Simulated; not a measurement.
# Defect states of Mg on the Cd site in CdTe, part 2 of 2

Aim: see whether Mg on the Cd site in CdTe puts levels into the gap, and how many-body corrections move them.

LDA, HSE06 and G0W0 in a supercell, plane waves, PAW. Known limits of the many-body steps: not at the basis limit; no spin-orbit coupling; coarse k mesh.

So far. Step 3 (The perfect supercell: G0W0): The gap on the mesh goes from 0.61 eV to 1.29 eV, a correction of +0.68 eV. Between the two edge states, bare exchange in place of the xc potential would open the gap by 5.81 eV, and correlation takes back 5.13 eV. Step 4 (The perfect supercell: HSE06): The gap stands +1.14 eV against LDA.

The database entry behind the starting cell differs from later determinations by our own check (an axis about 1.1 % short against later determinations), so it need not match the best structure at ambient conditions.

## (7) The defect cell: G0W0, 2×2×2 mesh, 1253 empty bands, screening to 98 eV

This step: G0W0 on LDA, plane waves, PAW.

File input.yaml:

```yaml
crystal:
  lattice:
    - [-6.41, 6.41, -6.41]
    - [6.41, 6.41, 6.41]
    - [6.41, -6.41, -6.41]
  atoms:
    - { symbol: Mg, position: [0.0, 0.0, 0.0] }
    - { symbol: Cd, position: [0.24957787, 0.4996680577, 0.24957787] }
    - { symbol: Cd, position: [0.5, 0.0, 0.5] }
    - { symbol: Cd, position: [0.7499098123, 0.5003319423, 0.7499098123] }
    - { symbol: Cd, position: [0.75042213, 0.2500901877, 0.0] }
    - { symbol: Cd, position: [0.0, 0.75042213, 0.2500901877] }
    - { symbol: Cd, position: [0.24957787, 0.24957787, 0.4996680577] }
    - { symbol: Cd, position: [0.5003319423, 0.7499098123, 0.7499098123] }
    - { symbol: Cd, position: [0.5, 0.5, 0.0] }
    - { symbol: Cd, position: [0.75042213, 0.0, 0.2500901877] }
    - { symbol: Cd, position: [0.0, 0.5, 0.5] }
    - { symbol: Cd, position: [0.2500901877, 0.0, 0.75042213] }
    - { symbol: Cd, position: [0.2500901877, 0.75042213, 0.0] }
    - { symbol: Cd, position: [0.4996680577, 0.24957787, 0.24957787] }
    - { symbol: Cd, position: [0.7499098123, 0.7499098123, 0.5003319423] }
    - { symbol: Cd, position: [0.0, 0.2500901877, 0.75042213] }
    - { symbol: Te, position: [0.0, 0.2483546636, 0.0] }
    - { symbol: Te, position: [0.2499050223, 0.7498568777, 0.2499050223] }
    - { symbol: Te, position: [0.5000481446, 0.2501431223, 0.5000481446] }
    - { symbol: Te, position: [0.7516453364, 0.7516453364, 0.7516453364] }
    - { symbol: Te, position: [0.7500949777, 0.4999518554, 0.0] }
    - { symbol: Te, position: [0.0, 0.0, 0.2483546636] }
    - { symbol: Te, position: [0.2501431223, 0.5000481446, 0.5000481446] }
    - { symbol: Te, position: [0.4999518554, 0.0, 0.7500949777] }
    - { symbol: Te, position: [0.4999518554, 0.7500949777, 0.0] }
    - { symbol: Te, position: [0.7498568777, 0.2499050223, 0.2499050223] }
    - { symbol: Te, position: [0.0, 0.7500949777, 0.4999518554] }
    - { symbol: Te, position: [0.2499050223, 0.2499050223, 0.7498568777] }
    - { symbol: Te, position: [0.2483546636, 0.0, 0.0] }
    - { symbol: Te, position: [0.5000481446, 0.5000481446, 0.2501431223] }
    - { symbol: Te, position: [0.7500949777, 0.0, 0.4999518554] }
    - { symbol: Te, position: [0.0, 0.4999518554, 0.7500949777] }
kpoints:
  mp_grid: { grid: [2, 2, 2] }
hamiltonian:
  xc: lda
scf:
  occupations: { method: fixed }
gw:
  n_empty_bands: 1253
  ecut_chi: 98.0
  qp_bands: [v5, c5]
  screening: { model: contour_deformation }
```

Command:

```console
> dft run input.yaml --threads 3 --pin off --max-ram 92160MiB --backend cuda --events-out ev --progress --plain --runs-dir out --devices 1 --max-vram 13GiB  # rebuilt from the run's record
```

Numbers of over 12 decimals in the logs are rounded to 6 here.

Log:

```text
GPUs: using 1 of 1 available (devices: 1).
[...]
GPU FFT provider: cuFFT
GPU libraries: cuBLAS 13.8.2, cuFFT 12.4.0, cuSOLVER 12.3.4
Crystal: 32 atoms, lattice volume = 1053.499 Å³
Basis set: ecut = 420 eV, 20785 PW (Γ)
Bands: 340, of which v1, the nominal top of the filled ones, is band 283 counted from 1 (282 counted from 0)
Symmetry: 24 space group operations
[...]
k-points: 3 of 8
[...]
GPU buffer pool allocated for 421875 grid points (all kernels)
[...]
SCF iter   1: F=—  HF=-232917.690147 eV  |F-HF|=—  |Δ(HF+E_count)|=         —  Δρ=6.40e-3  dr2=3.20e-1  ethr=1.77e-3  ⟨swp⟩=4.7  Hψ=3010  notcnv=0  defer=161
[...]
SCF iter   7: F=-232917.581256 eV  HF=-232917.581256 eV  |F-HF|=1.52e-8  |Δ(HF+E_count)|=   1.31e-6  Δρ=2.71e-6  dr2=7.51e-8  ethr=1.77e-11  ⟨swp⟩=11.3  Hψ=6172  notcnv=0
SCF 1 converged in 7 iterations: F = -232917.581256 eV  dr2 = 7.51e-8
[...]
G₀W₀ screening: q 1/3
[... further progress lines ...]
[...]
SCF converged after 7 iterations
Free energy (F): -232917.581256 eV
[...]
Internal energy: -232917.581256 eV  (E = F + TS)
E sigma→0 (E₀):  -232917.581256 eV
Fermi energy:    7.409330 eV
[...]
--- Band table (eV) ---
  k-point 0: bands = [... 279 lower, 6.6008, 7.4093, 7.4093, 7.4093, 8.1213, 9.8133, 9.8133, 9.8133, ... 53 higher]
  k-point 1: bands = [... 279 lower, 6.5676, 6.6128, 7.1811, 7.2461, 9.6555, 9.7041, 9.9213, 9.9321, ... 53 higher]
  k-point 2: bands = [... 279 lower, 6.6071, 6.6238, 6.6238, 6.6238, 9.1188, 9.1188, 9.1188, 9.2886, ... 53 higher]
[...]
0   279      6.6008   -16.9260     1.7282   -15.0779  0.7284     6.4800     6.4809  root
     0   280      6.6008   -16.9260     1.7282   -15.0779  0.7284     6.4800     6.4809  root
     0   281      7.4093   -17.8865     1.5288   -16.3157  0.7352     7.3672     7.3674  root
     0   282      7.4093   -17.8865     1.5288   -16.3157  0.7352     7.3672     7.3674  root
     0   283      7.4093   -17.8865     1.5288   -16.3157  0.7352     7.3672     7.3674  root
     0   284      8.1213    -9.6113    -3.5897   -13.8580  0.7577     8.8525     8.7783  root
     0   285      9.8133    -6.0662    -3.5052    -9.9169  0.7593    10.1683    10.1588  root
     0   286      9.8133    -6.0662    -3.5052    -9.9169  0.7593    10.1683    10.1588  root
     0   287      9.8133    -6.0662    -3.5052    -9.9169  0.7593    10.1683    10.1588  root
     0   288      9.9376    -8.1022    -3.6438   -12.2604  0.7499    10.4801    10.4521  root
     1   279      6.4549   -16.7239     1.7776   -14.8075  0.7262     6.3149     6.3161  root
     1   280      6.5676   -16.6249     1.6795   -14.8255  0.7282     6.4467     6.4476  root
     1   281      6.6128   -16.7132     1.6682   -14.9323  0.7287     6.4993     6.5001  root
     1   282      7.1811   -17.5538     1.5889   -15.8902  0.7333     7.1062     7.1065  root
[...]
2   284      9.1188    -8.6249    -3.6496   -12.8754  0.7541     9.7678     9.7197  root
     2   285      9.1188    -8.6249    -3.6496   -12.8754  0.7541     9.7678     9.7197  root
     2   286      9.1188    -8.6249    -3.6496   -12.8754  0.7541     9.7678     9.7197  root
     2   287      9.2886    -8.4849    -3.6677   -12.7459  0.7536     9.9277     9.8819  root
     2   288     10.2619    -8.6826    -3.8110   -13.0875  0.7444    10.9023    10.8557  root
```

Wall time 85 s (1 × NVIDIA H100 80GB HBM3 (shared by 6 runs) with 3 threads of AMD EPYC 7R13 (Zen 3), shared host); peak memory 5.8 GiB; 1.9 min of CPU time.

This step gave:

- bands summed: 1536
- RPA ε∞ on this mesh (eigenvalues): 18.20, 18.20, 18.20
- plane waves in the screening matrix: 2315
- q-points in the mesh: 8
- G0W0, highest filled to lowest empty level: 1.411 eV
- k of the highest filled level: 0, 0, 0
- k of the lowest empty level: 0, 0, 0
- the same at the start: 0.7119 eV
- Z of the highest filled level: 0.7352
- Z of the lowest empty level: 0.7577
- least direct G0W0 gap on the computed points: 1.411 eV

The gap on the mesh goes from 0.71 eV to 1.41 eV, a correction of +0.70 eV. Between the two edge states, bare exchange in place of the xc potential would open the gap by 5.82 eV, and correlation takes back 5.12 eV.

## (8) The defect cell: HSE06

This step: DFT, HSE06, plane waves, PAW.

input.yaml, as its differences from that of step 7:

```diff
@@ -41,9 +41,7 @@
 hamiltonian:
-  xc: lda
+  xc: hse06
 scf:
   occupations: { method: fixed }
-gw:
-  n_empty_bands: 1253
-  ecut_chi: 98.0
-  qp_bands: [v5, c5]
-  screening: { model: contour_deformation }
+  n_extra_bands: 7
+output:
+  eigenvalues: true
```

Log:

```text
[...]
GPUs: using 1 of 1 available (devices: 1).
[...]
GPU FFT provider: cuFFT
GPU libraries: cuBLAS 13.8.2, cuFFT 12.4.0, cuSOLVER 12.3.4
Crystal: 32 atoms, lattice volume = 1053.499 Å³
Basis set: ecut = 420 eV, 20785 PW (Γ)
Bands: 290, of which v1, the nominal top of the filled ones, is band 283 counted from 1 (282 counted from 0)
Symmetry: 24 space group operations
[...]
k-points: 3 of 8
[...]
GPU buffer pool allocated for 421875 grid points (all kernels)
[...]
SCF iter   1: F=—  HF=-237434.348889 eV  |F-HF|=—  |Δ(HF+E_count)|=         —  Δρ=1.50e-3  dr2=4.94e-2  ethr=1.77e-3  ⟨swp⟩=11.0  Hψ=3523  notcnv=0
[...]
SCF iter   4: F=-237434.347172 eV  HF=-237434.347150 eV  |F-HF|=2.22e-5  |Δ(HF+E_count)|=   4.50e-4  Δρ=8.01e-5  dr2=7.45e-5  ethr=6.25e-8  ⟨swp⟩=4.0  Hψ=2372  notcnv=0
SCF 1 stopped early in 4 iterations: F = -237434.347172 eV  dr2 = 7.45e-5
[...]
GPU FFT provider: cuFFT
[...]
SCF iter   4: F=-237564.357663 eV  HF=-237564.357663 eV  |F-HF|=2.25e-8  |Δ(HF+E_count)|=   3.80e-7  Δρ=2.24e-6  dr2=7.22e-8  ethr=2.01e-10  ⟨swp⟩=4.0  Hψ=2141  notcnv=0
SCF 3 converged in 4 iterations: F = -237564.357663 eV  dr2 = 7.22e-8
[...]
the search or the solves at the SCF's close seem to have found levels that the self-consistency loop had missed (the run counts 1). By its estimate they hold under 1e-12 electrons; where the run keeps them, the occupations were computed again with them
[...]
Free energy (F): -237564.357667 eV
Frozen-core exchange: fock
[...]
Internal energy: -237564.357667 eV  (E = F + TS)
E sigma→0 (E₀):  -237564.357667 eV
Fermi energy:    7.235398 eV
[...]
--- Band table (eV) ---
  k-point 0: bands = [... 279 lower, 6.3842, 7.2354, 7.2354, 7.2354, 9.0808, 10.4609, 10.4609, 10.4609, ... 3 higher]
  k-point 1: bands = [... 279 lower, 6.3684, 6.4162, 6.9925, 7.0648, 10.5294, 10.5717, 10.7495, 10.7628, ... 3 higher]
  k-point 2: bands = [... 279 lower, 6.3885, 6.4062, 6.4062, 6.4062, 9.9573, 9.9573, 9.9573, 10.1192, ... 3 higher]
```

Wall time 33 s (1 × NVIDIA H100 80GB HBM3 (shared by 6 runs) with 3 threads); peak memory 3.3 GiB.

This step gave:

| Quantity | Value |
| --- | --- |
| highest filled to lowest empty level | 1.845 eV |
| highest filled level at | k = Γ |
| lowest empty level at | k = Γ |
| least direct gap | 1.845 eV |
| exact-exchange fraction | 0.25 |

The gap stands +1.13 eV against LDA.

## (9) Levels and corrections

Bands near the gap of the defect cell: share of density within 3 Å of the centre, width over the mesh, and mean G0W0 correction less that of v1. Within a degenerate set only the sum of the shares has meaning.

```csv
band,share near centre,LDA width (eV),mean correction (eV),Z
v5,0.13,0.15,−0.06,0.73
v4,0.11,0.04,−0.05,0.73
v3,0.09,0.80,−0.02,0.73
v2,0.15,0.79,−0.01,0.73
v1,0.07,0.79,+0.00,0.73
c1,0.07,1.53,+0.70,0.75
c2,0.10,0.69,+0.60,0.75
c3,0.08,0.80,+0.59,0.75
c4,0.08,0.64,+0.59,0.75
c5,0.08,0.32,+0.65,0.75
```

```csv
level,"gap, perfect (eV)","highest filled to lowest empty, defect cell (eV)"
LDA,0.61,0.71
HSE06,1.75,1.85
G0W0,1.29,1.41
```

## (10) Outcome

| Item | Value |
| --- | --- |
| LDA, defect cell | 0.71 eV |
| HSE06, defect cell | 1.85 eV |
| G0W0, defect cell | 1.41 eV |
| G0W0, perfect cell | 1.29 eV |
| supercell | 32 atoms, 2×2×2 mesh |
| known limits | not at the basis limit; no spin-orbit coupling; coarse k mesh |

What this shows: No band shown gathers strongly near the centre, so the defect puts no clear level into the gap. G0W0 opens the host gap by +0.68 eV and the separation of highest filled and lowest empty level in the defect cell by +0.70 eV. Levels are vertical, at one geometry; charge transition levels would need relaxation in each state. The 2×2×2 mesh is coarse for this cell (its supercell is 22 Å along the shortest edge). The RPA ε∞ on it, from the LDA start, is 18.20; such meshes misread the long-range screening, most where the gap is narrow. The many-body steps are scalar-relativistic: spin-orbit coupling is not in them.

[Paths, hosts, dates, memory and timing lines, banners, echoed tables and standing remarks are left out of the program output.]

[Logs are printed without paths, hosts, clocks, repeated set-up lines and the standing remarks that a program may print on its own settings, such as how far it seeks lower states.]

[Runs of the session that timed out or met a known fault of the program may be left out.]

[Cells called generated may have been cut or substituted from an entry of the Crystallography Open Database or the Materials Project.]

[Hosts, paths, dates, database ids (printed as entryN), source tags and the programs' standing remarks are cut or masked in the printed files.]
